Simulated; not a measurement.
# How MnAs absorbs and reflects light, part 2 of 2

Aim: the dielectric function of MnAs, and the optical constants that follow from it. The cell comes from an older database entry, whose edges can differ from later determinations, mostly by under a per cent.

DFT, PBE, plane-wave PAW, default files, scalar-relativistic, independent-particle optical response without local fields.

So far. Step 2 (Ground state and bands): There are states at the Fermi level within the smearing, so the occupations stay smeared and the carriers get a Drude term. The cell is left with a pressure of -3.2 GPa, as it stands unrelaxed at this level.

The database entry behind the starting cell differs from later determinations by our own check (0.1 to 0.3 % short, probably kX units), so it need not match the best structure at ambient conditions.

## Step 3: Spectrum

With the density converged, the vertical transitions are summed over the zone.

This step: DFT, PBE, plane-wave PAW, default files, scalar-relativistic, independent-particle optical response without local fields.

File input.yaml:

```yaml
crystal:
  lattice:
    - [3.71, 0.0, 0.0]
    - [-1.855, 3.212954248, 0.0]
    - [0.0, 0.0, 5.691]
  atoms:
    - { symbol: As, position: [0.6666666667, 0.3333333333, 0.75] }
    - { symbol: As, position: [0.3333333333, 0.6666666667, 0.25] }
    - { symbol: Mn, position: [0.0, 0.0, 0.5], spin: 4.0 }
    - { symbol: Mn, position: [0.0, 0.0, 0.0], spin: 4.0 }
magnetization:
  spin_polarized: true
kpoints:
  mp_grid: { grid: [9, 9, 5] }
scf:
  occupations: { method: fermi_dirac, width: 0.05 }
hamiltonian:
  xc: pbe
  pseudopotentials: { kind: paw }
output:
  optics:
    e_range: [0, 20]
    de: 0.05
    sigma: 0.1
    drude_damping: 0.03
    nscf_kmesh: { grid: [12, 12, 6] }
    bands: { spectra_wanted_up_to: 20 }
```

Started as:

```bash
$ dft run input.yaml --threads 4 --pin off --max-ram 8192MiB --backend cpu --events-out ev --progress --plain --runs-dir out
```

Numbers of over 12 decimals in the logs are rounded to 6 here.

Output:

```text
[...]
Crystal: 4 atoms, lattice volume = 67.837 Å³
Basis set: ecut = 420 eV, 1339 PW (Γ)
Bands: 41, of which v1, the nominal top of the filled ones, is band 30 counted from 1 (29 counted from 0)
Symmetry: 24 space group operations
[...]
k-points: 36 of 405
[...]
Starting moments: Σ|m| = 8 μB on 2 of 4 sites
[...]
SCF iter  16: F=-17510.795511 eV  HF=-17510.795511 eV  |F-HF|=0.00e0  |Δ(HF+E_count)|=    0.00e0  Δρ=3.78e-8 (↑1.62e-8 ↓3.78e-8)  dr2=2.23e-12  dr2_m=1.17e-13  M=6.209 μB ∫|m|=6.983 μB  ethr=1.00e-12  ⟨swp⟩=5.8  Hψ=8712  notcnv=0
SCF 1 converged in 16 iterations: F = -17510.795511 eV  dr2 = 2.23e-12
[...]
NSCF: frozen V_eff on 76 k-points
output.optics: what the bands over the 75 summed would add to eps1, eps2 and the energy-loss function is held between a lower and an upper bound (8 Lanczos steps). eps1, eps2 and their loss function (loss_summed_bands) are given on every row as the summed bands alone make them. Along an axis, on a row where the two bounds hold the loss function to about 1 % of the greater of itself and 0.5 % of |1/eps|, its cell (loss_completed) is given, with the completed eps1 and eps2 that it is formed of (a cell that is left empty reads nan in the table and null in the record). The two bounds hold it so along every axis on all 400 rows up to 20.000 eV. [rest of the remark cut]
SCF converged after 16 iterations
Magnetization: 6.2087 μB (33.1044 up, 26.8956 down)
Absolute magnetization: 6.9808 μB (∫|ρ↑−ρ↓|, with the PAW one-centre terms)
[...]
Per-site moments (μB) at R_I (Å): [(-0.126470, 1.060715), (-0.126470, 1.060715), (3.127614, 1.060715), (3.127614, 1.060715)]
Free energy (F): -17510.795511 eV
[...]
Internal energy: -17510.773729 eV  (E = F + TS)
E sigma→0 (E₀):  -17510.784620 eV
Entropy (-TS):   -0.021782 eV (-5.446 meV/atom)
Fermi energy:    13.317392 eV
[...]
--- Band table (eV; the first three rows and the last of 72) ---
  k-point 0 ↑: bands = [... 26 lower, 10.5852, 10.5852, 11.4638, 11.4638, 12.8233, 13.8414, 13.8414, 14.7683, ... 7 higher]
  k-point 1 ↑: bands = [... 26 lower, 10.4291, 10.4291, 11.2482, 11.2482, 12.6089, 13.8419, 14.2178, 14.2178, ... 7 higher]
  k-point 2 ↑: bands = [... 26 lower, 10.6206, 10.6206, 10.9040, 10.9040, 12.2553, 12.5363, 14.9611, 14.9611, ... 7 higher]
  k-point 35 ↓: bands = [... 26 lower, 13.6603, 13.7895, 13.7895, 14.0334, 14.4166, 14.4166, 14.8100, 14.8100, ... 7 higher]
```

Wall time 16 min (4 threads of Intel Xeon at 2.50GHz (Skylake/Cascade Lake), shared host); peak memory 2.9 GiB.

Read-outs, printed or worked out from the files:

```
magnetization                                                : 6.209 μB
absolute magnetization                                       : 6.981 μB
site moments                                                 : -0.1265, -0.1265, 3.128, 3.128 μB
main peak of the optical conductivity above 1 eV, first axis : 4.053 eV
Drude plasma energy, first axis                              : 4.739 eV
bands summed                                                 : 75
spectra valid up to                                          : 30.96 eV
program's estimate of the k-sum error in Im epsilon          : 0.09 %
electrons in the f-sum                                       : 25.53
```

The Im ε has structure finer than the step of the table below, so its rows give means over 1 eV, whole bins alone (the curve runs from 0.3 to 20 eV). Peaks (eV: height): E ∥ z 2.2: 16.9, 3.5: 14.5, 5.2: 10.9, 8.1: 5.39.

Im ε against photon energy; means over each step:

| photon energy (eV) | E ∥ x or y | E ∥ z |
| --- | --- | --- |
| 1 | 35.3 | 32.6 |
| 2 | 15.0 | 15.3 |
| 3 | 13.0 | 11.8 |
| 4 | 12.5 | 12.7 |
| 5 | 8.89 | 10.0 |
| 6 | 5.70 | 5.05 |
| 7 | 3.79 | 4.04 |
| 8 | 5.19 | 4.81 |
| 9 | 3.95 | 3.27 |
| 10 | 3.16 | 3.12 |
| 11 | 2.38 | 2.29 |
| 12 | 1.66 | 1.75 |
| 13 | 1.33 | 1.45 |
| 14 | 0.916 | 1.03 |
| 15 | 0.692 | 0.855 |
| 16 | 0.578 | 0.691 |
| 17 | 0.487 | 0.560 |
| 18 | 0.431 | 0.433 |
| 19 | 0.377 | 0.386 |

Re ε against photon energy:

| photon energy (eV) | E ∥ x or y | E ∥ z |
| --- | --- | --- |
| 0.5 | -49.1 | -86.9 |
| 1.0 | -20.0 | -23.1 |
| 1.5 | -5.04 | -7.94 |
| 2.0 | -1.04 | -1.13 |
| 2.5 | 1.42 | -2.15 |
| 3.0 | 2.77 | 1.33 |
| 3.5 | 0.907 | 2.94 |
| 4.0 | -0.737 | -1.16 |
| 4.5 | -2.47 | -2.33 |
| 5.0 | -2.33 | -0.790 |
| 5.5 | -3.43 | -5.12 |
| 6.0 | -2.48 | -4.73 |
| 6.5 | -2.55 | -1.85 |
| 7.0 | -0.902 | -0.534 |
| 7.5 | -0.00536 | -0.683 |
| 8.0 | 0.0238 | -1.16 |
| 8.5 | -1.91 | -2.22 |
| 9.0 | -2.03 | -1.52 |
| 9.5 | -1.77 | -1.34 |
| 10.0 | -1.50 | -1.50 |
| 10.5 | -1.87 | -1.74 |
| 11.0 | -1.94 | -1.67 |
| 11.5 | -1.66 | -1.40 |
| 12.0 | -1.34 | -1.14 |
| 12.5 | -1.25 | -1.14 |
| 13.0 | -1.18 | -1.03 |
| 13.5 | -1.10 | -1.01 |
| 14.0 | -0.894 | -0.876 |
| 14.5 | -0.748 | -0.686 |
| 15.0 | -0.611 | -0.594 |
| 15.5 | -0.451 | -0.531 |
| 16.0 | -0.384 | -0.408 |
| 16.5 | -0.257 | -0.354 |
| 17.0 | -0.171 | -0.292 |
| 17.5 | -0.0890 | -0.206 |
| 18.0 | -0.0297 | -0.0942 |
| 18.5 | 0.0401 | -0.0124 |
| 19.0 | 0.0754 | -0.00149 |
| 19.5 | 0.139 | 0.0846 |
| 20.0 | 0.201 | 0.159 |

The reflectivity at normal incidence has structure finer than the step of the table below, so its rows give means over 1 eV, whole bins alone (the curve runs from 0.3 to 20 eV). Peaks (eV: height): E ∥ x or y 4.2: 50.3, 11.2: 47.0; E ∥ z 2.4: 52.2, 5.8: 64.7, 8.3: 46.1, 11.2: 44.1.

The reflectivity at normal incidence by photon energy; means over each step:

| photon energy (eV) | E ∥ x or y (%) | E ∥ z (%) |
| --- | --- | --- |
| 1 | 71.1 | 75.6 |
| 2 | 50.4 | 53.7 |
| 3 | 44.0 | 43.4 |
| 4 | 47.8 | 48.0 |
| 5 | 48.2 | 47.9 |
| 6 | 46.9 | 56.8 |
| 7 | 34.8 | 33.3 |
| 8 | 33.8 | 39.1 |
| 9 | 42.6 | 39.4 |
| 10 | 39.3 | 37.4 |
| 11 | 45.1 | 43.0 |
| 12 | 43.6 | 39.4 |
| 13 | 43.9 | 40.5 |
| 14 | 44.7 | 40.9 |
| 15 | 41.4 | 37.1 |
| 16 | 35.8 | 34.7 |
| 17 | 28.8 | 32.6 |
| 18 | 22.8 | 27.1 |
| 19 | 17.6 | 21.2 |

Values under 1 per cm are given as 1. Absorption coefficient against photon energy:

| photon energy (eV) | E ∥ x or y (1/cm) | E ∥ z (1/cm) |
| --- | --- | --- |
| 0.500 | 3.9e5 | 5.0e5 |
| 1.000 | 5.6e5 | 5.5e5 |
| 1.500 | 5.2e5 | 5.8e5 |
| 2.000 | 5.7e5 | 5.2e5 |
| 2.500 | 6.1e5 | 7.1e5 |
| 3.000 | 6.9e5 | 7.0e5 |
| 3.500 | 8.9e5 | 8.5e5 |
| 4.000 | 1.1e6 | 1.1e6 |
| 4.500 | 1.2e6 | 1.2e6 |
| 5.000 | 1.2e6 | 1.2e6 |
| 5.500 | 1.3e6 | 1.6e6 |
| 6.000 | 1.3e6 | 1.4e6 |
| 6.500 | 1.3e6 | 1.1e6 |
| 7.000 | 1.1e6 | 1.1e6 |
| 7.500 | 1.1e6 | 1.3e6 |
| 8.000 | 1.3e6 | 1.5e6 |
| 8.500 | 1.6e6 | 1.5e6 |
| 9.000 | 1.6e6 | 1.5e6 |
| 9.500 | 1.6e6 | 1.5e6 |
| 10.000 | 1.6e6 | 1.6e6 |
| 10.500 | 1.7e6 | 1.7e6 |
| 11.000 | 1.8e6 | 1.7e6 |
| 11.500 | 1.7e6 | 1.6e6 |
| 12.000 | 1.6e6 | 1.5e6 |
| 12.500 | 1.6e6 | 1.6e6 |
| 13.000 | 1.6e6 | 1.6e6 |
| 13.500 | 1.6e6 | 1.6e6 |
| 14.000 | 1.5e6 | 1.5e6 |
| 14.500 | 1.4e6 | 1.4e6 |
| 15.000 | 1.3e6 | 1.4e6 |
| 15.500 | 1.2e6 | 1.3e6 |
| 16.000 | 1.2e6 | 1.3e6 |
| 16.500 | 1.1e6 | 1.2e6 |
| 17.000 | 1.0e6 | 1.2e6 |
| 17.500 | 9.4e5 | 1.1e6 |
| 18.000 | 8.8e5 | 9.4e5 |
| 18.500 | 7.9e5 | 8.7e5 |
| 19.000 | 7.6e5 | 8.4e5 |
| 19.500 | 6.6e5 | 7.2e5 |
| 20.000 | 6.0e5 | 6.6e5 |

Table of loss function −Im 1/ε at q → 0 by energy loss; read off at these points:

| energy loss (eV) | E ∥ x or y | E ∥ z |
| --- | --- | --- |
| 0.50 | 0.0102 | 0.00555 |
| 1.00 | 0.0214 | 0.0215 |
| 1.50 | 0.0519 | 0.0438 |
| 2.00 | 0.0681 | 0.0841 |
| 2.50 | 0.0761 | 0.0739 |
| 3.00 | 0.0746 | 0.0835 |
| 3.50 | 0.0737 | 0.0682 |
| 4.00 | 0.0747 | 0.0802 |
| 4.50 | 0.0922 | 0.0906 |
| 5.00 | 0.107 | 0.0987 |
| 5.50 | 0.114 | 0.0807 |
| 6.00 | 0.149 | 0.104 |
| 6.50 | 0.173 | 0.234 |
| 7.00 | 0.269 | 0.250 |
| 7.50 | 0.247 | 0.209 |
| 8.00 | 0.181 | 0.182 |
| 8.50 | 0.174 | 0.201 |
| 9.00 | 0.204 | 0.247 |
| 9.50 | 0.245 | 0.280 |
| 10.00 | 0.245 | 0.255 |
| 10.50 | 0.243 | 0.254 |
| 11.00 | 0.252 | 0.284 |
| 11.50 | 0.300 | 0.344 |
| 12.00 | 0.363 | 0.400 |
| 12.50 | 0.392 | 0.412 |
| 13.00 | 0.417 | 0.450 |
| 13.50 | 0.452 | 0.489 |
| 14.00 | 0.559 | 0.566 |
| 14.50 | 0.667 | 0.696 |
| 15.00 | 0.814 | 0.786 |
| 15.50 | 1.05 | 0.877 |
| 16.00 | 1.19 | 1.07 |
| 16.50 | 1.59 | 1.20 |
| 17.00 | 1.82 | 1.39 |
| 17.50 | 2.08 | 1.77 |
| 18.00 | 2.30 | 2.26 |
| 18.50 | 2.50 | 2.40 |
| 19.00 | 2.55 | 2.66 |
| 19.25 | 2.57 | 2.79 |
| 19.40 | 2.58 | 2.77 |
| 19.50 | 2.55 | 2.76 |
| 20.00 | 2.24 | 2.42 |

From ε follow the optical constants at some laser and lamp lines:

| wavelength (nm) | n xy | k xy | R (%) xy | 1/α xy | n z | k z | R (%) z | 1/α z |
| --- | --- | --- | --- | --- | --- | --- | --- | --- |
| 1550 | 4.05 | 5.985 | 73.6 | 21 nm | 2.54 | 6.798 | 82.7 | 18 nm |
| 1064 | 2.75 | 4.748 | 70.0 | 18 nm | 2.58 | 4.547 | 69.2 | 19 nm |
| 800 | 2.64 | 3.361 | 57.0 | 19 nm | 2.59 | 3.737 | 61.4 | 17 nm |
| 450 | 2.67 | 2.291 | 42.9 | 16 nm | 2.41 | 2.336 | 43.6 | 15 nm |
| 365 | 2.77 | 2.465 | 45.4 | 12 nm | 2.84 | 2.142 | 41.2 | 14 nm |
| 308 | 2.49 | 2.685 | 48.6 | 9.1 nm | 2.37 | 2.603 | 47.7 | 9.4 nm |
| 248 | 1.83 | 2.385 | 46.6 | 8.3 nm | 2.16 | 2.333 | 44.0 | 8.5 nm |

In reflection the computed colour is light grey: x = 0.321, y = 0.339, luminous reflectivity 48 %.

## Step 4: Outcome

```
gap on the path                                              : 0 eV
main peak of the optical conductivity above 1 eV, first axis : 4.05 eV
Drude plasma energy, first axis                              : 4.74 eV
```

What this shows: At this level (PBE, independent particles) MnAs is a metal with a Drude plasma energy of 4.7 eV along x, 4.7 eV along y and 5.5 eV along z; it reflects 47 % at 550 nm for E ∥ x. Along x the bare Drude plasma energy is 4.7 eV; Re ε first rises through zero at 2.15 eV, far lower, because interband transitions screen the carriers. Im ε is 14 there, so the loss peak at that energy is weak. In reflection the computed colour is light grey: x = 0.321, y = 0.339, luminous reflectivity 48 %. In the base run ε includes the program's bounded estimate of what the bands above those summed add. The carriers' damping of 0.03 eV is typed, not computed; at 0.8 eV the carriers give 3 % of Im ε along the first axis; the rest comes from the sum over bands, which at low energy also holds close bands and the noise of the mesh. The magnetic state comes from one start and need not be the lowest. The Fermi-Dirac width of 0.05 eV acts as an electron temperature of 580 K in the carriers' term. Besides steps told in other documents, this task had 1 step that ran out of time; those not told in a step above aren't shown.

[Logs are printed without paths, hosts, clocks, repeated set-up lines and the standing remarks that a program may print on its own settings, such as how far it seeks lower states.]

[Hosts, paths, dates, database ids (printed as entryN), source tags and the programs' standing remarks are cut or masked in the printed files.]
